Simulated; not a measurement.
# BeH2 (Ibam): the host for defect calculations, part 2 of 2

Before any defect goes in: BeH2 (Ibam) at rest, and how it screens a charge.

Plane-wave PAW DFT, PBEsol; relaxation of the host's cell and atoms (the session's first sound run).

So far: Set-up; Host cell relaxation. The relaxed cell has a, b, c = 3.993, 8.757, 7.538 Å (conventional setting).

### Step 3. Dielectric tensors of the host

The response to a uniform electric field gives the electronic dielectric tensor.

This step: plane-wave PAW DFPT, PBEsol; dielectric tensors, Born charges and zone-centre modes of the host.

eps/input.yaml

```yaml
crystal:
  lattice:
    - [-1.996663083, 4.3786797792, 3.7688860789]
    - [1.996663083, -4.3786797792, 3.7688860789]
    - [1.996663083, 4.3786797792, -3.7688860789]
  atoms:
    - { symbol: Be, position: [0.25, 0.75, 0.5] }
    - { symbol: Be, position: [0.75, 0.25, 0.5] }
    - { symbol: Be, position: [0.1680935, 0.6187252696, 0.7868187696] }
    - { symbol: Be, position: [0.6680935, 0.8812747304, 0.5493682304] }
    - { symbol: Be, position: [0.3319065, 0.1187252696, 0.4506317696] }
    - { symbol: Be, position: [0.8319065, 0.3812747304, 0.2131812304] }
    - { symbol: H, position: [0.5644446704, 0.3946316517, 0.6510856188] }
    - { symbol: H, position: [0.2564539671, 0.0866409484, 0.6510856188] }
    - { symbol: H, position: [0.7564539671, 0.1053683483, 0.1698130187] }
    - { symbol: H, position: [0.9355553296, 0.5866409484, 0.8301869813] }
    - { symbol: H, position: [0.6802708587, 0.2411098276, 0.9213806863] }
    - { symbol: H, position: [0.1802708587, 0.2588901724, 0.4391610312] }
    - { symbol: H, position: [0.3197291413, 0.7588901724, 0.0786193137] }
    - { symbol: H, position: [0.8197291413, 0.7411098276, 0.5608389688] }
    - { symbol: H, position: [0.0644446704, 0.4133590516, 0.1698130187] }
    - { symbol: H, position: [0.2435460329, 0.8946316517, 0.8301869813] }
    - { symbol: H, position: [0.7435460329, 0.9133590516, 0.3489143812] }
    - { symbol: H, position: [0.4355553296, 0.6053683483, 0.3489143812] }
basis:
  ecutwfc: 420
hamiltonian:
  xc: pbesol
kpoints:
  mp_grid: { grid: [7, 7, 7] }
scf:
  occupations: { method: fixed }
  max_iter: 100
phonons:
  method: dfpt
  dielectric: true
  rigid_motions: translations
```

The run is started by

```sh
$ dft run input.yaml --threads 2 --pin off --max-ram 3768MiB --backend cpu --events-out ev --progress --plain --runs-dir out
```

Numbers of over 12 decimals in the logs are rounded to 6 here.

Output:

```text
[...]
Crystal: 18 atoms, lattice volume = 131.802 Å³
Basis set: ecut = 420 eV, 2585 PW (Γ), exchange–correlation on 96×96×96 points (8 copies of the dense FFT grid, shifted against one another)
Bands: 30, of which v1, the nominal top of the filled ones, is band 12 counted from 1 (11 counted from 0)
Symmetry: 8 space group operations
k-points: 172 of 343 (irreducible under 1 space group operation, time reversal used)
[...]
SCF iter   1: F=—  HF=-730.551774 eV  |F-HF|=—  |Δ(HF+E_count)|=         —  Δρ=9.41e-3  dr2=7.74e-2  ethr=1.77e-3  ⟨swp⟩=5.2  Hψ=22579  notcnv=0  defer=2475
[...]
SCF iter   8: F=-730.533870 eV  HF=-730.533870 eV  |F-HF|=2.05e-12  |Δ(HF+E_count)|=  6.49e-10  Δρ=3.90e-8  dr2=1.44e-12  ethr=1.00e-12  ⟨swp⟩=13.1  Hψ=35899  notcnv=0
SCF 1 converged in 8 iterations: F = -730.533870 eV  dr2 = 1.44e-12
[...]
NSCF: frozen V_eff on 12 k-points
DFPT response loops at Γ: preconditioner auto → none (the input reference at scf.mixing.eps_inf says where Resta's filter doesn't serve); β = 0.50; Broyden in place of MSR1
── the response to a field inside a basis, on 8×8×8 k-points: an SCF that follows is theirs, and a resumed run solves both again ──
Bands: 13, of which v1, the nominal top of the filled ones, is band 12 counted from 1 (11 counted from 0)
k-points: 94 of 512
[...]
Eigensolver: Dense (94 Hₖ)
SCF iter   1: F=—  HF=-730.530951 eV  |F-HF|=—  |Δ(HF+E_count)|=         —  Δρ=1.91e-4  dr2=1.01e-5  ethr=1.00e-1
[...]
SCF iter   3: F=-730.530964 eV  HF=-730.530964 eV  |F-HF|=1.26e-8  |Δ(HF+E_count)|=   3.75e-6  Δρ=4.95e-6  dr2=1.35e-8  ethr=9.65e-9
SCF 1 converged in 3 iterations: F = -730.530964 eV  dr2 = 1.35e-8
[...]
SCF converged after 8 iterations
Free energy (F): -730.533870 eV
[...]
Internal energy: -730.533870 eV  (E = F + TS)
E sigma→0 (E₀):  -730.533870 eV
Fermi energy:    -0.936135 eV
[...]
--- Band table (eV; the first three rows and the last of 172) ---
[...]
[... further k-points left out ...]
--- Phonons (Γ-DFPT): 12 representative perturbations + reference, on 172 of 343 k-points (Σ response iterations 42) ---
  k mesh reduced under 1 symmetry operation, with k and −k counted as one. Each operation leaves every solved perturbation unchanged. A smaller set is not considered because the run solves the response to a homogeneous field
  ASR residual: 2.113e-5 → 0.000e0 eV/Å²; symmetrization residual: 1.701e-7 eV/Å²
  ASR residual per site (eV/Å²): 9.19e-6 9.19e-6 2.11e-5 2.11e-5 2.11e-5 2.11e-5 1.05e-5 1.05e-5 1.05e-5 1.05e-5 1.21e-5 1.21e-5 1.21e-5 1.21e-5 1.05e-5 1.05e-5 1.05e-5 1.05e-5
  Γ frequencies (cm⁻¹): 0.00 0.00 0.00 113.07 201.69 230.06 232.33 250.31 331.39 333.28 359.41 406.76 407.76 445.04 450.60 457.83 477.41 482.52 484.88 491.10 566.96 576.69 599.93 601.49 674.14 695.51 699.82 700.83 775.56 777.26 1147.20 1149.26 1279.26 1293.27 [...]
  ε∞ (high-frequency dielectric tensor):
        3.625876    -0.000000    -0.000000
       -0.000000     3.738467     0.000000
       -0.000000     0.000000     3.592892
  ε⁰ (static dielectric tensor: ions relaxed, cell fixed):
        4.365398    -0.000000    -0.000000
       -0.000000     5.158327    -0.000000
       -0.000000    -0.000000     5.260883
  ε⁰ − ε∞ (ionic part):
        0.739522    -0.000000     0.000000
       -0.000000     1.419860    -0.000000
        0.000000    -0.000000     1.667990
  softest optical mode at Γ: 113.07 cm⁻¹; the repairs (sum rule, projections) moved no ω² at Γ by more than (2.42 cm⁻¹)²
  Born effective charges Z* (e; rows j = field, columns β = displacement):
    site 0:
         0.81398    0.00000   -0.00000
         0.00000    1.14894   -0.00000
        -0.00000   -0.00000    1.30158
    site 1:
         0.81398    0.00000   -0.00000
         0.00000    1.14894   -0.00000
        -0.00000   -0.00000    1.30158
    site 2:
         1.06582    0.23646   -0.00000
        -0.18856    1.14144    0.00000
        -0.00000   -0.00000    1.08554
    site 3:
         1.06582   -0.23646   -0.00000
         0.18856    1.14144   -0.00000
        -0.00000   -0.00000    1.08554
    site 4:
         1.06582   -0.23646   -0.00000
         0.18856    1.14144   -0.00000
        -0.00000   -0.00000    1.08554
    site 5:
         1.06582    0.23646   -0.00000
        -0.18856    1.14144    0.00000
        -0.00000   -0.00000    1.08554
    site 6:
        -0.35544    0.09023    0.07576
         0.05697   -0.54613   -0.23863
         0.08924   -0.25068   -0.69553
    site 7:
        -0.35544    0.09023   -0.07576
         0.05697   -0.54613    0.23863
        -0.08924    0.25068   -0.69553
    site 8:
        -0.35544   -0.09023    0.07576
        -0.05697   -0.54613    0.23863
         0.08924    0.25068   -0.69553
    site 9:
        -0.35544   -0.09023   -0.07576
        -0.05697   -0.54613   -0.23863
        -0.08924   -0.25068   -0.69553
    site 10:
        -0.76194   -0.25878    0.00000
        -0.27393   -0.62365    0.00000
         0.00000    0.00000   -0.34528
    site 11:
        -0.76194    0.25878    0.00000
         0.27393   -0.62365   -0.00000
         0.00000   -0.00000   -0.34528
    site 12:
        -0.76194   -0.25878    0.00000
        -0.27393   -0.62365    0.00000
         0.00000    0.00000   -0.34528
    site 13:
        -0.76194    0.25878    0.00000
         0.27393   -0.62365   -0.00000
         0.00000   -0.00000   -0.34528
    site 14:
        -0.35544   -0.09023   -0.07576
        -0.05697   -0.54613   -0.23863
        -0.08924   -0.25068   -0.69553
    site 15:
        -0.35544   -0.09023    0.07576
        -0.05697   -0.54613    0.23863
         0.08924    0.25068   -0.69553
    site 16:
        -0.35544    0.09023   -0.07576
         0.05697   -0.54613    0.23863
        -0.08924    0.25068   -0.69553
    site 17:
        -0.35544    0.09023    0.07576
         0.05697   -0.54613   -0.23863
         0.08924   -0.25068   -0.69553
  Z* charge neutrality: 4.035e-3 e pre-enforcement
  solved inside a basis spanned on kpoints, on 8×8×8 k-points, its susceptibility summed on 8×12×12: ε∞ is read to err by 1.1e-2, Z* by 5.9e-3 e (field_mesh: kpoints solves on kpoints); Z* is corrected for what the basis lacks
  optical modes at Γ without the LO–TO term, one row a degenerate level:
      ω (cm⁻¹)  modes    IR ((D/Å)²/amu)
        113.07      1             0.0000
        201.69      1             0.0000
        230.06      1             0.0000
        232.33      1             0.0000
        250.31      1             0.0000
        331.39      1             0.0016
        333.28      1             0.1574
        359.41      1             0.0000
        406.76      1             0.0000
        407.76      1             0.1454
        445.04      1             0.0000
        450.60      1             1.1008
        457.83      1             0.0000
        477.41      1             0.0000
        482.52      1             0.0000
        484.88      1             0.0000
        491.10      1             0.4117
        566.96      1             0.0000
        576.69      1            10.6930
        599.93      1             0.0000
        601.49      1             0.1000
        674.14      1            18.0168
        695.51      1             0.0000
        699.82      1             0.0000
        700.83      1            25.6202
        775.56      1             0.0000
        777.26      1             0.0000
       1147.20      1             1.3776
       1149.26      1             0.0000
       1279.26      1             0.2356
       1293.27      1             0.0000
       1298.11      1             0.0000
       1306.54      1             3.0934
       1313.11      1             0.0000
       1316.69      1             0.0000
       1349.02      1            37.5426
       1354.68      1            16.1771
       1354.78      1             0.0000
       1359.35      1             0.0000
       1851.12      1            17.8272
       1855.43      1           101.3912
       1862.07      1             0.0000
       1875.02      1             0.0000
       1879.50      1             0.0000
       1887.54      1            59.9504
       1889.18      1             0.0000
       1902.22      1            68.1554
       1938.66      1             0.0000
       1942.21      1             0.0000
       1944.22      1             0.0000
       1986.17      1             0.3224
  optical modes at Γ + LO–TO along q̂ = [1.0000, 0.0000, 0.0000]:
      ω (cm⁻¹)  modes    IR ((D/Å)²/amu)
        113.07      1             0.0000
        201.69      1             0.0000
        230.06      1             0.0000
        232.33      1             0.0000
        250.31      1             0.0000
        331.39      1             0.0016
        334.13      1             0.1029
        359.41      1             0.0000
        406.76      1             0.0000
        407.76      1             0.1454
        445.04      1             0.0000
        455.18      1             0.7832
        457.83      1             0.0000
        477.41      1             0.0000
        482.52      1             0.0000
        484.88      1             0.0000
        491.10      1             0.4117
        566.96      1             0.0000
        576.69      1            10.6930
        599.93      1             0.0000
        601.80      1             0.0728
        674.14      1            18.0168
        695.51      1             0.0000
        699.82      1             0.0000
        700.83      1            25.6202
        775.56      1             0.0000
        777.26      1             0.0000
       1149.05      1             0.6540
       1149.26      1             0.0000
       1279.26      1             0.2356
       1293.27      1             0.0000
       1298.11      1             0.0000
       1306.54      1             3.0934
       1313.11      1             0.0000
       1316.69      1             0.0000
       1354.68      1            16.1771
       1354.78      1             0.0000
       1359.35      1             0.0000
       1401.75      1            27.7069
       1851.12      1            17.8272
       1855.43      1           101.3912
       1862.07      1             0.0000
       1875.02      1             0.0000
       1879.50      1             0.0000
       1889.18      1             0.0000
       1902.22      1            68.1554
       1938.66      1             0.0000
       1942.21      1             0.0000
       1944.22      1             0.0000
       1962.37      1            65.3506
       1987.76      1             5.8808
  optical modes at Γ + LO–TO along q̂ = [0.0000, 1.0000, 0.0000]:
      ω (cm⁻¹)  modes    IR ((D/Å)²/amu)
        113.07      1             0.0000
        201.69      1             0.0000
        230.06      1             0.0000
        232.33      1             0.0000
        250.31      1             0.0000
        331.39      1             0.0016
        333.28      1             0.1574
        359.41      1             0.0000
        406.76      1             0.0000
        408.27      1             0.0631
        445.04      1             0.0000
        450.60      1             1.1008
        457.83      1             0.0000
        477.41      1             0.0000
        482.52      1             0.0000
        484.88      1             0.0000
        492.24      1             0.1619
        566.96      1             0.0000
        576.69      1            10.6930
        599.93      1             0.0000
        601.49      1             0.1000
        674.14      1            18.0168
        695.51      1             0.0000
        699.82      1             0.0000
        765.22      1            18.4076
        775.56      1             0.0000
        777.26      1             0.0000
       1147.20      1             1.3776
       1149.26      1             0.0000
       1279.54      1             0.1124
       1293.27      1             0.0000
       1298.11      1             0.0000
       1306.54      1             3.0934
       1313.11      1             0.0000
       1316.69      1             0.0000
       1349.02      1            37.5426
       1354.78      1             0.0000
       1359.35      1             0.0000
       1377.21      1            12.3651
       1855.43      1           101.3912
       1858.76      1             2.1553
       1862.07      1             0.0000
       1875.02      1             0.0000
       1879.50      1             0.0000
       1887.54      1            59.9504
       1889.18      1             0.0000
       1938.66      1             0.0000
       1942.21      1             0.0000
       1944.22      1             0.0000
       1986.17      1             0.3224
       1997.11      1            95.3073
  optical modes at Γ + LO–TO along q̂ = [0.0000, 0.0000, 1.0000]:
      ω (cm⁻¹)  modes    IR ((D/Å)²/amu)
        113.07      1             0.0000
        201.69      1             0.0000
        230.06      1             0.0000
        232.33      1             0.0000
        250.31      1             0.0000
        331.40      1             0.0006
        333.28      1             0.1574
        359.41      1             0.0000
        406.76      1             0.0000
        407.76      1             0.1454
        445.04      1             0.0000
        450.60      1             1.1008
        457.83      1             0.0000
        477.41      1             0.0000
        482.52      1             0.0000
        484.88      1             0.0000
        491.10      1             0.4117
        566.96      1             0.0000
        597.32      1             2.4477
        599.93      1             0.0000
        601.49      1             0.1000
        695.51      1             0.0000
        699.82      1             0.0000
        700.83      1            25.6202
        735.50      1            18.4704
        775.56      1             0.0000
        777.26      1             0.0000
       1147.20      1             1.3776
       1149.26      1             0.0000
       1279.26      1             0.2356
       1293.27      1             0.0000
       1298.11      1             0.0000
       1311.10      1             2.2699
       1313.11      1             0.0000
       1316.69      1             0.0000
       1349.02      1            37.5426
       1354.68      1            16.1771
       1354.78      1             0.0000
       1359.35      1             0.0000
       1851.12      1            17.8272
       1862.07      1             0.0000
       1875.02      1             0.0000
       1879.50      1             0.0000
       1887.54      1            59.9504
       1889.18      1             0.0000
       1902.22      1            68.1554
       1938.66      1             0.0000
       1942.21      1             0.0000
       1944.22      1             0.0000
       1979.87      1           110.0074
       1986.17      1             0.3224
```

It took 3.2 min on 2 threads of AMD EPYC 9R45, shared host; peak memory 2.4 GiB; 6.2 min of CPU time.

Electronic dielectric tensor:

```
3.63 0.00 0.00
0.00 3.74 0.00
0.00 0.00 3.59
```

Static dielectric tensor:

```
4.37 0.00 0.00
0.00 5.16 0.00
0.00 0.00 5.26
```

The principal values of the electronic dielectric tensor are 3.59, 3.63 and 3.74. The principal values of the static dielectric tensor are 4.37, 5.16 and 5.26.

### Step 4. Outcome

```
primitive cell vectors, lengths                : 6.113, 6.113, 6.113 Å
electronic dielectric constant                 : principal values (3.59, 3.63, 3.74)
static dielectric constant                     : principal values (4.37, 5.16, 5.26)
gap on the k-mesh of the response run (PBEsol) : 4.87 eV
```

In words: From the first step to the last the energy fell by 0.071 eV, across changes of basis, and the largest move was 0.10 Å (H11 and 3 other atoms alike). The k-mesh can miss the band edges, so this gap is an upper bound at this level. All at zero temperature.

[Logs are printed without paths, hosts, clocks, repeated set-up lines and the standing remarks that a program may print on its own settings, such as how far it seeks lower states.]

[Hosts, paths, dates, database ids (printed as entryN), source tags and the programs' standing remarks are cut or masked in the printed files.]

[Runs of the host that timed out are not shown.]

[For some hosts the program warned that the k-mesh of the response run may be too coarse for force constants and the static dielectric constant; such warnings are not always shown.]
